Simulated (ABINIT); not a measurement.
## Quasiparticle gap of Ca2Sn (Fm-3m) in ABINIT

Aim: the G0W0 gap of Ca2Sn (Fm-3m) on PBEsol with spin-orbit coupling, step by step.

Main program and level: ABINIT 10.8.3; PBEsol and many-body steps on it, plane waves.

## (1) The starting structure

It takes space group Fm-3m (No. 225, cubic). Conventional cell: a = 7.561 Å, b = 7.561 Å, c = 7.561 Å, α = 90.00°, β = 90.00°, γ = 90.00°. Nearest to Ca lie 4 Sn at 3.27 Å. Nearest to Sn lie 8 Ca at 3.27 Å. Farther neighbours are not listed.

The cell and positions are those that the Materials Project relaxed with its own functionals (PBE, PBE+U or r2SCAN), kept fixed.

## (2) Ground state

This step: ABINIT 10.8.3; DFT, PBEsol with spin-orbit coupling, plane waves, norm-conserving pseudopotentials.

The ground-state density comes first.

File run.abi:

```
acell 3*1.0 Angstrom
rprim 
  0.000000000000 3.780530860000 3.780530860000
  3.780530860000 0.000000000000 3.780530860000
  3.780530860000 3.780530860000 0.000000000000
ntypat 2
znucl 20 50
natom 3
typat 1 1 2
xred 
  0.750000000000 0.750000000000 0.750000000000
  0.250000000000 0.250000000000 0.250000000000
  0.000000000000 0.000000000000 0.000000000000
pp_dirpath "pseudos"
pseudos "Ca.upf, Sn.upf"
ecut 32
nspinor 2
ngkpt 4 4 4
nshiftk 1
shiftk 0 0 0
kptopt 1
chksymbreak 0
nband 44
occopt 1
tolvrs 1e-10
nstep 60
prtwf 0
optforces 0
optstress 0
indata_prefix "in"
outdata_prefix "out"
tmpdata_prefix "tmp"
```

Launch:

```console
> OMP_NUM_THREADS=1 mpirun -n 4 abinit run.abi > log
```

Numbers of over 12 decimals in the logs are rounded to 6 here.

Log:

```text
.Version 10.8.3 of ABINIT. v10.8.2 released Aug 2026.

 Symmetries : space group Fm -3 m (#225); Bravais cF (face-center cubic)
================================================================================
 Values of the parameters that define the memory need of the present run
     intxc =       0    ionmov =       0      iscf =       7    lmnmax =      17
     lnmax =      17     mgfft =      54  mpssoang =       5    mqgrid =    3001
     natom =       3  nloc_mem =       1    nspden =       1   nspinor =       2
    nsppol =       1      nsym =      48    n1xccc =    2501    ntypat =       2
    occopt =       1   xclevel =       2
-    mband =          44        mffmem =           1         mkmem =           2
       mpw =        6346          nfft =      157464          nkpt =           8
================================================================================
  Rough estimation (10% accuracy) of disk space for files :
================================================================================

--------------------------------------------------------------------------------
------------- Echo of variables that govern the present computation ------------
--------------------------------------------------------------------------------
 -outvars: echo values of preprocessed input variables --------
            acell      1.8897261259E+00  1.8897261259E+00  1.8897261259E+00 Bohr

      chksymbreak           0
             ecut      3.20000000E+01 Hartree
-          fftalg         312

              ixc     -116133
              kpt      0.00000000E+00  0.00000000E+00  0.00000000E+00
                       2.50000000E-01  0.00000000E+00  0.00000000E+00
                       5.00000000E-01  0.00000000E+00  0.00000000E+00
                       2.50000000E-01  2.50000000E-01  0.00000000E+00
                       5.00000000E-01  2.50000000E-01  0.00000000E+00
                      -2.50000000E-01  2.50000000E-01  0.00000000E+00
                       5.00000000E-01  5.00000000E-01  0.00000000E+00
                      -2.50000000E-01  5.00000000E-01  2.50000000E-01
         kptrlatt        4    0    0      0    4    0      0    0    4
          kptrlen      4.04135167E+01
P           mkmem           2
            natom           3
            nband          44
            ngfft          54      54      54
             nkpt           8
          nspinor           2
            nstep          60
             nsym          48
           ntypat           2
              occ      1.000000  1.000000  1.000000  1.000000  1.000000  1.000000
                       1.000000  1.000000  1.000000  1.000000  1.000000  1.000000
                       1.000000  1.000000  1.000000  1.000000  1.000000  1.000000
                       1.000000  1.000000  1.000000  1.000000  1.000000  1.000000
                       1.000000  1.000000  1.000000  1.000000  1.000000  1.000000
                       1.000000  1.000000  1.000000  1.000000  0.000000  0.000000
                       0.000000  0.000000  0.000000  0.000000  0.000000  0.000000
                       0.000000  0.000000
        optforces           0
        optstress           0
            prtwf           0
            rprim      0.0000000000E+00  3.7805308600E+00  3.7805308600E+00
                       3.7805308600E+00  0.0000000000E+00  3.7805308600E+00
                       3.7805308600E+00  3.7805308600E+00  0.0000000000E+00
          spgroup         225

           tolvrs      1.00000000E-10

             xred      7.5000000000E-01  7.5000000000E-01  7.5000000000E-01
                       2.5000000000E-01  2.5000000000E-01  2.5000000000E-01
[...]
znucl       20.00000   50.00000

================================================================================

 chkinp: Checking input parameters for consistency.

================================================================================
== DATASET  1 ==================================================================
-   mpi_nproc: 4, omp_nthreads: 1 (-1 if OMP is not activated)

--- !DatasetInfo
iteration_state: {dtset: 1, }
dimensions: {natom: 3, nkpt: 8, mband: 44, nsppol: 1, nspinor: 2, nspden: 1, mpw: 6346, }
cutoff_energies: {ecut:  32.0, pawecutdg:  -1.0, }
electrons: {nelect:   3.40000000E+01, charge:   0.00000000E+00, occopt:   1.00000000E+00, tsmear:   1.00000000E-02, }

 Real(R)+Recip(G) space primitive vectors, cartesian coordinates (Bohr,Bohr^-1):
 R(1)=  0.0000000  7.1441679  7.1441679  G(1)= -0.0699872  0.0699872  0.0699872
 R(2)=  7.1441679  0.0000000  7.1441679  G(2)=  0.0699872 -0.0699872  0.0699872
 R(3)=  7.1441679  7.1441679  0.0000000  G(3)=  0.0699872  0.0699872 -0.0699872
 Unit cell volume ucvol=  7.2926431E+02 bohr^3
 Angles (23,13,12)=  6.00000000E+01  6.00000000E+01  6.00000000E+01 degrees

 getcut: wavevector=  0.0000  0.0000  0.0000  ngfft=  54  54  54
         ecut(hartree)=     32.000   => boxcut(ratio)=   2.09960

--- Pseudopotential description ------------------------------------------------
- Ca Generated using ONCVPSP code by D. R. Hamann
- 20.00000  10.00000  180509                  znucl, zion, pspdat
12 -116133 2 -1 1746                          pspcod,pspxc,lmax,lloc,mmax
     nproj     2     3     2     0
     spin-orbit psp
        nprojso     4     2     0
  pspatm : epsatm=   12.46569982
         --- l  ekb(1:nproj) -->
[...]
1    2.999586    0.458246    0.000021
[...]
spin-orbit 1    0.048466   -0.009333    0.003358   -0.000050
  spin-orbit 2    0.003087    0.001219
 pspatm: atomic psp has been read  and splines computed

- Sn Generated using ONCVPSP code by D. R. Hamann
- 50.00000  14.00000  180509                  znucl, zion, pspdat
12 -116133 2 -1 1648                          pspcod,pspxc,lmax,lloc,mmax
     nproj     2     4     3     0
     spin-orbit psp
        nprojso     4     4     0
  pspatm : epsatm=   32.45284830
         --- l  ekb(1:nproj) -->
[...]
1    4.188992    0.729368    0.001303    0.000164
             2   -5.263083   -1.515295   -0.000068
  spin-orbit 1   -0.193361    0.130781    0.018794   -0.005486
  spin-orbit 2    0.043097    0.015686   -0.003875   -0.000147
 pspatm: atomic psp has been read  and splines computed

   1.95106443E+03                                ecore*ucvol(ha*bohr**3)
--------------------------------------------------------------------------------

_setup2: Arith. and geom. avg. npw (full set) are    6308.078    6308.049

================================================================================

--- !BeginCycle
iteration_state: {dtset: 1, }
solver: {iscf: 7, nstep: 60, nline: 4, wfoptalg: 0, }
tolerances: {tolvrs: 1.00E-10, }

     iter   Etot(hartree)      deltaE(h)  residm     vres2
 ETOT  1  -155.43620544055    -1.554E+02 4.876E-01 4.842E+01
 ETOT  2  -155.93427818517    -4.981E-01 1.112E-02 5.703E+01
 ETOT  3  -155.93936216883    -5.084E-03 2.907E-03 1.015E+01
 ETOT  4  -155.94012560837    -7.634E-04 2.518E-03 1.488E+00
 ETOT  5  -155.94025389804    -1.283E-04 9.542E-04 1.810E-01
 ETOT  6  -155.94026919803    -1.530E-05 1.267E-03 7.388E-03
 ETOT  7  -155.94027064993    -1.452E-06 6.247E-04 1.361E-04
 ETOT  8  -155.94027076555    -1.156E-07 6.217E-04 4.518E-06
 ETOT  9  -155.94027078019    -1.463E-08 2.794E-04 1.063E-05
 ETOT 10  -155.94027078370    -3.517E-09 2.517E-04 3.590E-08
 ETOT 11  -155.94027078413    -4.231E-10 1.218E-04 1.242E-07
 ETOT 12  -155.94027078421    -8.853E-11 1.178E-04 4.966E-08
 ETOT 13  -155.94027078423    -1.702E-11 1.447E-04 2.876E-10
 ETOT 14  -155.94027078423     7.674E-13 1.244E-04 5.780E-10
 ETOT 15  -155.94027078424    -1.131E-11 1.754E-04 1.389E-10
 ETOT 16  -155.94027078423     7.987E-12 1.447E-04 7.427E-13

 At SCF step   16       vres2   =  7.43E-13 < tolvrs=  1.00E-10 =>converged.

--- !ResultsGS
iteration_state: {dtset: 1, }
comment   : Summary of ground state results
lattice_vectors:
- [  0.0000000,   7.1441679,   7.1441679, ]
- [  7.1441679,   0.0000000,   7.1441679, ]
- [  7.1441679,   7.1441679,   0.0000000, ]
lattice_lengths: [  10.10338,   10.10338,   10.10338, ]
lattice_angles: [ 60.000,  60.000,  60.000, ] # degrees, (23, 13, 12)
lattice_volume:   7.2926431E+02
convergence: {deltae:  7.987E-12, res2:  7.427E-13, residm:  1.447E-04, diffor:  0.000E+00, }
etotal    :  -1.55940271E+02
entropy   :   0.00000000E+00
fermie    :   1.30645342E-01
cartesian_stress_tensor: null
pressure_GPa: null
xred      :
- [  7.5000E-01,   7.5000E-01,   7.5000E-01, Ca]
- [  2.5000E-01,   2.5000E-01,   2.5000E-01, Ca]
- [  0.0000E+00,   0.0000E+00,   0.0000E+00, Sn]
cartesian_forces: null
force_length_stats: {min: null, max: null, mean: null, }

 Integrated electronic density in atomic spheres:
 ------------------------------------------------
 Atom  Sphere_radius  Integrated_density
[...]
2        2.00000          7.57480806
    3        2.00000         10.54908443
================================================================================

 ----iterations are completed or convergence reached----

 Mean square residual over all n,k,spin=   18.472E-07; max=  14.467E-05
 reduced coordinates (array xred) for    3 atoms
       0.750000000000      0.750000000000      0.750000000000
       0.250000000000      0.250000000000      0.250000000000
       0.000000000000      0.000000000000      0.000000000000
 rms dE/dt=  0.0000E+00; max dE/dt=  0.0000E+00; dE/dt below (all hartree)
    1       0.000000000000      0.000000000000      0.000000000000
    2       0.000000000000      0.000000000000      0.000000000000
    3       0.000000000000      0.000000000000      0.000000000000

 cartesian coordinates (angstrom) at end:
    1      5.670796     5.670796     5.670796
    2      1.890265     1.890265     1.890265
    3      0.000000     0.000000     0.000000
 length scales=  1.889726125908  1.889726125908  1.889726125908 bohr
              =  1.000000000000  1.000000000000  1.000000000000 angstroms
 prteigrs : about to open file out_EIG
 Fermi (or HOMO) energy (hartree) =   0.13065   Average Vxc (hartree)=  -0.31228
 Eigenvalues (hartree) for nkpt=   8  k points:
 kpt#   1, nband= 44, wtk=  0.01563, kpt=  0.0000  0.0000  0.0000 (reduced coord)
  -1.37165   -1.37165   -1.37083   -1.37083   -0.68702   -0.68702   -0.68383   -0.68383
  -0.67334   -0.67334   -0.67334   -0.67334   -0.66982   -0.66982   -0.66982   -0.66982
  -0.61380   -0.61380   -0.61380   -0.61380   -0.57595   -0.57595   -0.57558   -0.57558
  -0.57558   -0.57558   -0.11350   -0.11350    0.11213    0.11213    0.12250    0.12250
   0.12250    0.12250    0.18660    0.18660    0.19604    0.19604    0.19604    0.19604
   0.28958    0.28979    0.29024    0.29025
 prteigrs : prtvol=0 or 1, do not print more k-points.

--- !EnergyTerms
iteration_state     : {dtset: 1, }
comment             : Components of total free energy in Hartree
kinetic             :  7.31481938753441E+01
hartree             :  4.26840141110154E+01
xc                  : -3.62894830692707E+01
Ewald energy        : -8.68763207904169E+01
psp_core            :  2.67538723819589E+00
local_psp           : -1.35687717050638E+02
non_local_psp       : -1.55943450984638E+01
total_energy        : -1.55940270784234E+02
total_energy_eV     : -4.24335093961264E+03
band_energy         : -1.90917593297658E+01

== END DATASET(S) ==============================================================
================================================================================

 -outvars: echo values of variables after computation  --------
           etotal     -1.5594027078E+02
            nband          44
             nkpt           8
          spgroup         225
 [... the other variables as echoed above ...]

 Calculation completed.
```

The job ended after 86 s (4 MPI ranks of Arm Neoverse V2, shared host; peak memory 0.51 GiB; 5.7 min of CPU time).

Numbers from this step:

```
total energy               : -4243.3509 eV
gap                        : 0.5186 eV
k of the valence top       : 0.5, 0, 0
k of the conduction bottom : 0.5, 0.5, 0
least direct gap           : 0.5935 eV
```

The gap is indirect, with the least direct gap 0.07 eV higher.

## (3) Empty states on the mesh, 2×2×2 mesh, 154 bands

The sums over transitions need many empty states on a uniform mesh; this step solves for them.

Changes to run.abi since step 2:

```diff
@@ -17,3 +17,3 @@
 nspinor 2
-ngkpt 4 4 4
+ngkpt 2 2 2
 nshiftk 1
@@ -22,9 +22,10 @@
 chksymbreak 0
-nband 44
-occopt 1
-tolvrs 1e-10
+iscf -2
+irdden 1
+istwfk *1
+nband 154
+nbdbuf 14
+tolwfr 1e-09
 nstep 60
-prtwf 0
-optforces 0
-optstress 0
+prtvol 0
 indata_prefix "in"
```

Log:

```text
.Version 10.8.3 of ABINIT. v10.8.2 released Aug 2026.

 Symmetries : space group Fm -3 m (#225); Bravais cF (face-center cubic)
[... echo of the input left out ...]
== DATASET  1 ==================================================================
-   mpi_nproc: 4, omp_nthreads: 1 (-1 if OMP is not activated)
-    --> not optimal distribution: autoparal keyword recommended in input file <--

--- !DatasetInfo
iteration_state: {dtset: 1, }
dimensions: {natom: 3, nkpt: 3, mband: 154, nsppol: 1, nspinor: 2, nspden: 1, mpw: 6346, }
cutoff_energies: {ecut:  32.0, pawecutdg:  -1.0, }
electrons: {nelect:   3.40000000E+01, charge:   0.00000000E+00, occopt:   1.00000000E+00, tsmear:   1.00000000E-02, }

 Real(R)+Recip(G) space primitive vectors, cartesian coordinates (Bohr,Bohr^-1):
 R(1)=  0.0000000  7.1441679  7.1441679  G(1)= -0.0699872  0.0699872  0.0699872
 R(2)=  7.1441679  0.0000000  7.1441679  G(2)=  0.0699872 -0.0699872  0.0699872
 R(3)=  7.1441679  7.1441679  0.0000000  G(3)=  0.0699872  0.0699872 -0.0699872
 Unit cell volume ucvol=  7.2926431E+02 bohr^3
 Angles (23,13,12)=  6.00000000E+01  6.00000000E+01  6.00000000E+01 degrees

 getcut: wavevector=  0.0000  0.0000  0.0000  ngfft=  54  54  54
         ecut(hartree)=     32.000   => boxcut(ratio)=   2.09960

--- Pseudopotential description ------------------------------------------------
- Ca Generated using ONCVPSP code by D. R. Hamann
- 20.00000  10.00000  180509                  znucl, zion, pspdat
12 -116133 2 -1 1746                          pspcod,pspxc,lmax,lloc,mmax
     nproj     2     3     2     0
     spin-orbit psp
        nprojso     4     2     0
  pspatm : epsatm=   12.46569982
         --- l  ekb(1:nproj) -->
             0    0.973558   10.055048
             1    2.999586    0.458246    0.000021
             2   -3.446888   -1.091508
  spin-orbit 1    0.048466   -0.009333    0.003358   -0.000050
  spin-orbit 2    0.003087    0.001219
 pspatm: atomic psp has been read  and splines computed

- Sn Generated using ONCVPSP code by D. R. Hamann
- 50.00000  14.00000  180509                  znucl, zion, pspdat
12 -116133 2 -1 1648                          pspcod,pspxc,lmax,lloc,mmax
     nproj     2     4     3     0
     spin-orbit psp
        nprojso     4     4     0
  pspatm : epsatm=   32.45284830
         --- l  ekb(1:nproj) -->
             0    0.747598    5.585411
             1    4.188992    0.729368    0.001303    0.000164
             2   -5.263083   -1.515295   -0.000068
  spin-orbit 1   -0.193361    0.130781    0.018794   -0.005486
  spin-orbit 2    0.043097    0.015686   -0.003875   -0.000147
 pspatm: atomic psp has been read  and splines computed

--------------------------------------------------------------------------------

================================================================================
 prteigrs : about to open file out_EIG
 Non-SCF case, kpt    1 (  0.00000  0.00000  0.00000), residuals and eigenvalues=
  6.62E-10  9.20E-10  4.61E-10  6.84E-10  1.34E-10  9.03E-10  3.79E-10  7.34E-10
  1.62E-10  2.60E-10  3.42E-10  4.42E-10  1.10E-10  1.71E-10  2.20E-10  3.45E-10
  4.43E-10  5.52E-10  6.73E-10  8.98E-10  2.30E-10  9.55E-10  2.54E-10  2.97E-10
[...]
2.37E-05  3.20E-04
 -1.3717E+00 -1.3717E+00 -1.3708E+00 -1.3708E+00 -6.8702E-01 -6.8702E-01
 -6.8383E-01 -6.8383E-01 -6.7334E-01 -6.7334E-01 -6.7334E-01 -6.7334E-01
 -6.6982E-01 -6.6982E-01 -6.6982E-01 -6.6982E-01 -6.1380E-01 -6.1380E-01
[...]
1.1746E+00  1.1746E+00  1.1746E+00  1.1746E+00  1.1746E+00  1.1746E+00
  1.1795E+00  1.1795E+00  1.1800E+00  1.1800E+00  1.1800E+00  1.1800E+00
  1.2226E+00  1.2226E+00  1.2226E+00  1.2241E+00
 prteigrs : prtvol=0 or 1, do not print more k-points.

--- !ResultsGS
iteration_state: {dtset: 1, }
comment   : Summary of ground state results
lattice_vectors:
- [  0.0000000,   7.1441679,   7.1441679, ]
- [  7.1441679,   0.0000000,   7.1441679, ]
- [  7.1441679,   7.1441679,   0.0000000, ]
lattice_lengths: [  10.10338,   10.10338,   10.10338, ]
lattice_angles: [ 60.000,  60.000,  60.000, ] # degrees, (23, 13, 12)
lattice_volume:   7.2926431E+02
convergence: {deltae:  0.000E+00, res2:  0.000E+00, residm:  9.951E-10, diffor:  0.000E+00, }
etotal    :  -1.55940271E+02
entropy   :   0.00000000E+00
fermie    :   1.30645342E-01
cartesian_stress_tensor: null
pressure_GPa: null
xred      :
- [  7.5000E-01,   7.5000E-01,   7.5000E-01, Ca]
- [  2.5000E-01,   2.5000E-01,   2.5000E-01, Ca]
- [  0.0000E+00,   0.0000E+00,   0.0000E+00, Sn]
cartesian_forces: null
force_length_stats: {min: null, max: null, mean: null, }

 Integrated electronic density in atomic spheres:
 ------------------------------------------------
 Atom  Sphere_radius  Integrated_density
[...]
================================================================================

 ----iterations are completed or convergence reached----

 Mean square residual over all n,k,spin=   48.520E-11; max=  99.506E-11
 reduced coordinates (array xred) for    3 atoms
[...]
0.250000000000      0.250000000000      0.250000000000
       0.000000000000      0.000000000000      0.000000000000

 cartesian coordinates (angstrom) at end:
    1      5.670796     5.670796     5.670796
    2      1.890265     1.890265     1.890265
    3      0.000000     0.000000     0.000000
 length scales=  1.889726125908  1.889726125908  1.889726125908 bohr
              =  1.000000000000  1.000000000000  1.000000000000 angstroms
 prteigrs : about to open file out_EIG
 Eigenvalues (hartree) for nkpt=   3  k points:
 kpt#   1, nband=154, wtk=  0.12500, kpt=  0.0000  0.0000  0.0000 (reduced coord)
[...]
1.09361    1.09361    1.17461    1.17461    1.17461    1.17461    1.17461    1.17461
   1.17954    1.17954    1.18002    1.18002    1.18002    1.18002    1.22256    1.22257
   1.22260    1.22414
 prteigrs : prtvol=0 or 1, do not print more k-points.

== END DATASET(S) ==============================================================
================================================================================

 -outvars: echo values of variables after computation  --------
            nband         154
             nkpt           3
          spgroup         225
 [... the other variables as echoed above ...]

 Calculation completed.
```

It took 87 s on 4 MPI ranks; peak memory 0.46 GiB.

This step gave:

- gap: 0.5186 eV
- k of the valence top: 0.5, 0, 0
- k of the conduction bottom: 0.5, 0.5, 0
- least direct gap: 0.5935 eV
- k points computed: 3
- lowest point of the top converged band, above the valence top: 28.41 eV

On this mesh the gap is 0.519 eV.

(Continued in part 2 of 2.)

[Paths, hosts, dates, memory and timing lines, banners, echoed tables and standing remarks are left out of the program output.]

[Logs are printed without paths, hosts, clocks, repeated set-up lines and the standing remarks that a program may print on its own settings, such as how far it seeks lower states.]

[Runs of the session that timed out or met a known fault of the program may be left out.]

[Hosts, paths, dates, database ids (printed as entryN), source tags and the programs' standing remarks are cut or masked in the printed files.]

[G0W0 gaps are taken among the corrected bands and points alone; a level outside them can change the order at an edge.]

[Where the unnamed code stands beside ABINIT at settings called matched, ABINIT's density can come from a denser mesh and the files from another edition; pairs whose starting gaps differed by over 0.03 eV were left out, so agreement reads better than it is.]
